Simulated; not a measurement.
## BiSb (R3m): phonons and vibrational spectra

Aim: the vibrations of BiSb (R3m), their spectra, and whether the structure is stable.

Calculated with an electronic-structure code; DFT r2SCAN, scalar-relativistic, plane waves, PAW.

Most raw output is cut from this account.

In doubt: the program warns that the response may not be converged on this k-mesh (step 4), which bears on the force constants and all frequencies.

## 1. Starting point

It takes space group R3m (No. 160, trigonal). Conventional cell: a = 4.453 Å, b = 4.453 Å, c = 11.925 Å, α = 90.00°, β = 90.00°, γ = 120.00°. Nearest to Sb lie 3 Bi at 3.01 Å. Nearest to Bi lie 3 Sb at 3.01 Å. Farther neighbours are not listed.

Coordinates:

```cif
data_structure
_symmetry_space_group_name_H-M 'P 1'
_symmetry_Int_Tables_number 1
_cell_length_a 4.7340
_cell_length_b 4.7340
_cell_length_c 4.7340
_cell_angle_alpha 56.105
_cell_angle_beta 56.105
_cell_angle_gamma 56.105
_cell_volume 68.25
loop_
_atom_site_label
_atom_site_type_symbol
_atom_site_fract_x
_atom_site_fract_y
_atom_site_fract_z
_atom_site_occupancy
Sb1 Sb 0.76803 0.76803 0.76803 1
Bi2 Bi 0.23197 0.23197 0.23197 1
```

## 2. Bringing the structure to rest

Harmonic phonons are second derivatives at a point where the forces vanish, and they are wanted at zero stress, so atoms and cell are relaxed first.

File input.yaml:

```yaml
crystal:
  lattice:
    - [2.226295638, 1.2853523859, 3.97514957]
    - [-2.226295638, 1.2853523859, 3.97514957]
    - [0.0, -2.5707047717, 3.97514957]
  atoms:
    - { symbol: Sb, position: [0.76803116, 0.76803116, 0.76803116] }
    - { symbol: Bi, position: [0.23196749, 0.23196749, 0.23196749] }
kpoints:
  mp_grid: { grid: [9, 9, 9] }
hamiltonian:
  xc: r2scan
scf:
  occupations: { method: gaussian, width: 0.01 }
output:
  forces: true
  stress: true
  eigenvalues: true
  write_density: true
  write_potential: true
  elf: true
  volumetric_format: npy
relax:
  adjacent_minimum: "off"
  f_tol: 0.005
  max_steps: 80
  cell: { stress_tol: 0.05 }
```

Run with:

```
dft run input.yaml --threads 4 --pin off --max-ram 7168MiB --backend cpu --events-out ev --progress --plain --runs-dir out
```

Run time: 45 s. Hardware: 4 threads of Arm Neoverse V1, shared host; peak memory 0.68 GiB.

The steps of the relaxation:

| step | energy less that of the first step (eV) | largest force component (eV/Å) | pressure (GPa) | volume (Å³) |
| --- | --- | --- | --- | --- |
| 1 | 0.0000 | 0.0376 | -0.07 | 68.25 |
| 2 | 0.0000 | 0.0336 | 0.13 | 68.19 |
| 3 | -0.0002 | 0.0014 | 0.03 | 68.25 |
| 4 | -0.0002 | 0.0033 | 0.01 | 68.29 |
| 5* | -0.0002 | 0.0033 | 0.01 | 68.29 |

Relaxation steps marked * repeat the geometry before them on a plane-wave basis chosen anew for their cell, so energy and pressure can jump there.

The run keeps the 6 symmetry operations that it works with, so distortions that break them were not tested.

| conventional cell, symmetrised | before | after | change |
| --- | --- | --- | --- |
| a (Å) | 4.453 | 4.451 | -0.0 % |
| b (Å) | 4.453 | 4.451 | -0.0 % |
| c (Å) | 11.925 | 11.942 | +0.1 % |
| volume (Å³/atom) | 34.13 | 34.15 | +0.1 % |

The relaxed structure:

```xyz
2
Lattice="2.2254 1.2848 3.9807 -2.2254 1.2848 3.9807 0.0000 -2.5696 3.9807" Properties=species:S:1:pos:R:3 pbc="T T T"
Sb    0.0000    0.0000    9.1760
Bi    0.0000    0.0000    2.7662
```

Numbers from this step:

* pressure: 0.01458 GPa
* gap on the k-mesh: 0.2860 eV
* volume per atom: 34.15 Å³
* direct gap on mesh: 0.6887 eV

Valence density in the ac plane of the conventional cell at fractional y = 0.000, with atoms of Sb and Bi within 0.2 Å of it. It is the smooth field of the valence electrons, not physical close to the nuclei.

Ten steps, logarithmic in the rise over the least value, from '_' (0 e/Å³) to '@' (19 e/Å³), each cell a mean:
```
____________....____________
__________........__________
............................
--::::..................::--
%%**--::....______....--++##
@@%%==::..________..::--**@@
##++--::..__________..::==**
::::....______________..::::
..________________________..
__________........__________
__________..........________
________......::....________
________............________
__________..........________
__________........__________
......__________________....
==--::..____________..::--==
##**==::..__________..--**##
%%##++--..________..::==**##
**++--::....____......::==**
::::....................::::
________............________
__________........__________
____________________________
```
Columns run along a (4.5 Å), rows up along c (11.9 Å), edges of the conventional cell, whose origin can differ from the input's. Atoms in or near the plane, at fractional coordinates: Sb at (0.00, 0.77), Bi at (0.00, 0.23).

ELF in the ac plane of the conventional cell at fractional y = 0.000, with atoms of Sb and Bi within 0.2 Å of it. It is the smooth field of the valence electrons, not physical close to the nuclei.

Ten even steps from '_' (0.00) to '@' (0.61), each cell a mean:
```
______..::--======--....____
::::::--==++****++==--::::::
**********++******++********
++++##%%##**++++++##%%%%**++
..::==##%%**==--++##%%**--..
____==**%%++::..--####++::__
::--**%%##--....::**%%##++::
%%%%@@%%==::......--**@@@@%%
@@%%**--::--==++==--::==##@@
::::..::==++******++--....::
____..::++**####****==..____
____..--**%%%%@@%%##++::..__
____..==##@@@@@@@@%%++::..__
____..--**%%@@@@@@%%++::____
::::..::++##%%@@%%**--::::::
####++----==++**++----==**##
######**==::......::++######
::==####++--....::==**##++--
::::******==----==++****==..
==++****####******##******==
++++++**##%%####%%%%##**++++
----==++##%%%%##%%%%**++==--
....::--++########**==::....
______..::==++++==--::..____
```
Columns run along a (4.5 Å), rows up along c (11.9 Å), edges of the conventional cell, whose origin can differ from the input's. Atoms in or near the plane, at fractional coordinates: Sb at (0.00, 0.77), Bi at (0.00, 0.23).

Electrostatic potential energy in the ac plane of the conventional cell at fractional y = 0.000, with atoms of Sb and Bi within 0.2 Å of it. With pseudopotentials it is smooth inside the atoms' cores, unlike the true potential.

Ten even steps from '_' (-41 eV) to '@' (13 eV), each cell a mean:
```
@@@@@@@@@@@@@@@@@@@@@@@@@@@@
@@@@@@@@@@@@%%%%@@@@@@@@@@@@
@@@@@@@@@@@@%%%%%%@@@@@@@@@@
++**##@@@@@@@@@@@@@@@@%%##**
====++##@@@@@@@@@@@@%%**====
======**@@@@@@@@@@@@%%++====
====++%%@@@@@@@@@@@@%%**====
####%%@@@@@@@@@@@@@@@@@@%%##
@@@@@@@@@@@@@@@@@@@@@@@@@@@@
@@@@@@@@@@@@%%%%@@@@@@@@@@@@
@@@@@@@@@@@@%%%%%%@@@@@@@@@@
@@@@@@@@@@@@%%%%@@@@@@@@@@@@
@@@@@@@@@@@@%%%%@@@@@@@@@@@@
@@@@@@@@@@@@%%%%@@@@@@@@@@@@
@@@@@@@@@@@@@@@@@@@@@@@@@@@@
%%@@@@@@@@@@@@@@@@@@@@@@@@@@
--++##%%@@@@@@@@@@@@@@%%**==
____::##@@@@@@@@@@@@%%++____
____..**%%@@@@@@@@@@%%==____
__..++%%@@@@@@@@@@@@%%**--__
####%%@@@@@@@@@@@@@@@@%%%%##
@@@@@@@@@@@@%%%%@@@@@@@@@@@@
@@@@@@@@@@@@@@@@@@@@@@@@@@@@
@@@@@@@@@@@@@@@@@@@@@@@@@@@@
```
Columns run along a (4.5 Å; values clipped at the 3rd and 97th percentile), rows up along c (11.9 Å), edges of the conventional cell, whose origin can differ from the input's. Atoms in or near the plane, at fractional coordinates: Sb at (0.00, 0.77), Bi at (0.00, 0.23).

In this step the volume went from 34.13 to 34.15 Å³/atom.

## 3. Tight relaxation

Phonons need a cell at rest on their own settings, so the relaxation is repeated with tight tolerances on forces and stress on the k mesh and occupations of the first response run.

File input.yaml:

```yaml
crystal:
  lattice:
    - [2.2253818886, 1.2848248325, 3.9807348971]
    - [-2.2253818886, 1.2848248325, 3.9807348971]
    - [0.0, -2.5696496649, 3.9807348971]
  atoms:
    - { symbol: Sb, position: [0.7683682985, 0.7683682985, 0.7683682985] }
    - { symbol: Bi, position: [0.2316303515, 0.2316303515, 0.2316303515] }
kpoints:
  mp_grid: { grid: [9, 9, 9] }
hamiltonian:
  xc: r2scan
scf:
  occupations: { method: fixed }
output:
  forces: true
  stress: true
  eigenvalues: true
relax:
  adjacent_minimum: "off"
  f_tol: 0.001
  max_steps: 60
  cell: { stress_tol: 0.01 }
```

Elapsed: 53 s, on 4 threads; peak memory 0.7 GiB.

The steps of the relaxation:

| step | energy less that of the first step (eV) | largest force component (eV/Å) | pressure (GPa) | volume (Å³) |
| --- | --- | --- | --- | --- |
| 1 | 0.0000 | 0.0032 | 0.01 | 68.29 |
| 2 | 0.0000 | 0.0013 | 0.01 | 68.33 |
| 3 | 0.0000 | 0.0028 | 0.00 | 68.39 |
| 4 | 0.0000 | 0.0099 | 0.04 | 68.37 |
| 5 | 0.0000 | 0.0001 | 0.00 | 68.39 |
| 6* | 0.0000 | 0.0001 | 0.00 | 68.39 |

Relaxation steps marked * repeat the geometry before them on a plane-wave basis chosen anew for their cell, so energy and pressure can jump there. Relaxation step 4 was tried and not accepted.

The run keeps the 6 symmetry operations that it works with, so distortions that break them were not tested.

| conventional cell, symmetrised | before | after | change |
| --- | --- | --- | --- |
| a (Å) | 4.451 | 4.450 | -0.0 % |
| b (Å) | 4.451 | 4.450 | -0.0 % |
| c (Å) | 11.942 | 11.966 | +0.2 % |
| volume (Å³/atom) | 34.15 | 34.19 | +0.1 % |

The relaxed structure:

```cif
data_structure
_symmetry_space_group_name_H-M 'P 1'
_symmetry_Int_Tables_number 1
_cell_length_a 4.7443
_cell_length_b 4.7443
_cell_length_c 4.7443
_cell_angle_alpha 55.930
_cell_angle_beta 55.930
_cell_angle_gamma 55.930
_cell_volume 68.39
loop_
_atom_site_label
_atom_site_type_symbol
_atom_site_fract_x
_atom_site_fract_y
_atom_site_fract_z
_atom_site_occupancy
Sb1 Sb 0.76849 0.76849 0.76849 1
Bi2 Bi 0.23150 0.23150 0.23150 1
```

This step gave:

```yaml
pressure: -7.48e-4 GPa
gap_on_the_k_mesh: 0.2773 eV
volume_per_atom: 34.19 Å³
direct_gap_on_mesh: 0.6897 eV
```

The largest force component left is 0.091 meV/Å and the pressure is -0.001 GPa, within the tolerances set. The cell now holds 34.19 Å³/atom.

## 4. Zone-centre response

The zone centre is the only wavevector solved here; it holds the modes that light can see, as far as symmetry allows. The response to a homogeneous field gives the Born charges and the dielectric tensor.

File input.yaml:

```yaml
crystal:
  lattice:
    - [2.2247578333, 1.284464534, 3.9886065133]
    - [-2.2247578333, 1.284464534, 3.9886065133]
    - [0.0, -2.5689290679, 3.9886065133]
  atoms:
    - { symbol: Sb, position: [0.7684948257, 0.7684948257, 0.7684948257] }
    - { symbol: Bi, position: [0.2315038243, 0.2315038243, 0.2315038243] }
kpoints:
  mp_grid: { grid: [9, 9, 9] }
hamiltonian:
  xc: r2scan
scf:
  occupations: { method: fixed }
output:
  eigenvalues: true
phonons:
  method: dfpt
  dielectric: true
  rigid_motions: translations
```

It took 7.2 min on 4 threads; peak memory 3 GiB; 29 min of CPU time.

Numbers from this step:

```
sum-rule residual before enforcement                    : 4.94e-4 eV/Å²
miss of the charge sum rule                             : 0.03808 e
estimated error of the dielectric tensor                : 137.5
estimated error of the Born charges                     : 7.882 e
point group                                             : 3m
highest optical mode at the zone centre (no LO-TO term) : 136.1 cm⁻¹
lowest optical zone-centre mode                         : 101.8 cm⁻¹
mean high-frequency dielectric constant                 : 67.68
largest Born charge (third of the trace)                : -3.128 e
mean static dielectric constant                         : 79.46
top of the zone-centre spectrum with the field          : 136.4 cm⁻¹
```

Without the LO-TO term. Patterns of degenerate modes are one choice out of their space. Modes at Γ, with each element's share of the kinetic energy:

| mode | frequency (cm⁻¹) | symmetry | Sb % | Bi % |
| --- | --- | --- | --- | --- |
| 1 | 0.0 | acoustic | 37 | 63 |
| 2 | 0.0 | acoustic | 37 | 63 |
| 3 | 0.0 | acoustic | 37 | 63 |
| 4 | 101.8 | E | 63 | 37 |
| 5 | 101.8 | E | 63 | 37 |
| 6 | 136.1 | A1 | 63 | 37 |

Displacements in mode 4 (101.8 cm⁻¹), the largest set to 1:
```
Sb1  0.00  1.00  0.00
Bi2  0.00 -0.58  0.00
```

Displacements in mode 6 (136.1 cm⁻¹), the largest set to 1:
```
Sb1  0.00  0.00  1.00
Bi2  0.00  0.00 -0.58
```

High-frequency dielectric tensor, which the program warns is not settled by the k meshes in reach. Tensor:

|  | x | y | z |
| --- | --- | --- | --- |
| x | 78.06 | 0 | 0 |
| y | 0 | 78.06 | 0 |
| z | 0 | 0 | 46.92 |

Static dielectric tensor, which the program warns is not settled by the k meshes in reach. Tensor:

|  | x | y | z |
| --- | --- | --- | --- |
| x | 95.65 | 0 | 0 |
| y | 0 | 95.65 | 0 |
| z | 0 | 0 | 47.07 |

Optical modes at the zone centre, without and with the macroscopic field of the longitudinal modes; each column is sorted by frequency, so a row need not hold one and the same mode. Modes with and without the field, by row:

| rank among optical modes | no field (cm⁻¹) | q along (1, 0, 0) (cm⁻¹) | q along (0, 0, 1) (cm⁻¹) |
| --- | --- | --- | --- |
| 1 | 101.8 | 101.8 | 101.8 |
| 2 | 101.8 | 112.7 | 101.8 |
| 3 | 136.1 | 136.1 | 136.4 |

Born charge (rows field, columns displacement) (e), principal values of the symmetric part by kind of site:

| atom | atoms with these values | low | middle | high | mean |
| --- | --- | --- | --- | --- | --- |
| Sb1 | 1 | -4.41 | -4.41 | -0.56 | -3.13 |
| Bi2 | 1 | 0.56 | 4.41 | 4.41 | 3.13 |

In full for Sb1:

```
-4.41  0.00  0.00
 0.00 -4.41  0.00
 0.00  0.00 -0.56
```

Transverse modes. Lines of the infrared spectrum (strongest = 100):

| position (cm⁻¹) | label | relative intensity |
| --- | --- | --- |
| 102 | E | 100 |
| 136 | A1 | 0.8 |

Before it was imposed, the acoustic sum rule was missed by 4.9e-4 eV/Å² and the charge sum rule by 0.038 e. The charge miss is large and points to the mesh or the basis. The lowest optical mode is real, 102 cm⁻¹.

The log warns of the k mesh: “the force constants stand on the 9×9×9 k-mesh, whose period is 4.11 times the interband length at k = (0.3333, 0.3333, 0.4444), direct gap 0.773 eV, under 14: take them and everything formed from them as unconverged”.

## 5. Isotope substitution

An isotope changes the mass and not the force constants, so no new electronic calculation is needed; the shifts show which modes move this element.

The same force constants with the mass of Sb changed from 121.760 to 122.904 u (phonopy, no LO-TO term). Both lists are sorted by frequency; levels can cross, so a row need not hold one and the same mode. Modes under 3 cm⁻¹ are left out. Isotope shifts, by row:

| q | rank | natural mass (cm⁻¹) | changed mass (cm⁻¹) |
| --- | --- | --- | --- |
| 0 0 0 | 4 | 101.8 | 101.5 |
| 0 0 0 | 5 | 101.8 | 101.5 |
| 0 0 0 | 6 | 136.1 | 135.7 |

A mode of this element alone would shift by -0.47 %. The highest zone-centre frequency without the field goes from 136.1 to 135.7 cm⁻¹ (-0.3 %). The product of the frequency ratios over all optical modes at Γ is 0.991; the product rule, (m/m′)^(3k/2) (M′/M)^(3/2) with k = 1 such atoms and M the mass of the cell, gives 0.991.

## 6. Results

| Item | Value |
| --- | --- |
| space group after relaxation (within 0.01 Å) | R3m |
| volume per atom | 34.2 Å³ |
| gap on the k-mesh | 0.277 eV |
| highest optical mode at the zone centre (no LO-TO term) | 136 cm⁻¹ |
| top of the zone-centre spectrum with the field | 136 cm⁻¹ |
| lowest optical zone-centre mode | 102 cm⁻¹ |
| mean high-frequency dielectric constant | 67.7 |
| mean static dielectric constant | 79.5 |
| largest Born charge (third of the trace) | -3.13 e |
| imaginary modes at Γ (the only wavevector solved) | none |

What this shows: The structure is stable against zone-centre distortions, since no mode there is imaginary; other wavevectors were not solved, so zone-boundary instabilities are untested. Without the field, the optical modes at Γ span 102 to 136 cm⁻¹. No dispersion was computed. The macroscopic field leaves the top of the zone-centre spectrum where it is. Lattice motion raises the mean dielectric constant from 67.68 to 79.46. The strongest infrared line is at 102 cm⁻¹. With the field response the log warns that the k mesh is coarse for the force constants too, so the frequencies may not be converged. In this run the field response is not settled by the k meshes in reach, so its dielectric tensor, Born charges and longitudinal modes are rough. Spin-orbit coupling is left out, which can matter for the heavy elements here. These are harmonic frequencies at zero temperature: anharmonic shifts, linewidths and thermal expansion are left out.

[Logs are printed without paths, hosts, clocks, repeated set-up lines and the standing remarks that a program may print on its own settings, such as how far it seeks lower states.]

[Hosts, paths, dates, database ids (printed as entryN), source tags and the programs' standing remarks are cut or masked in the printed files.]
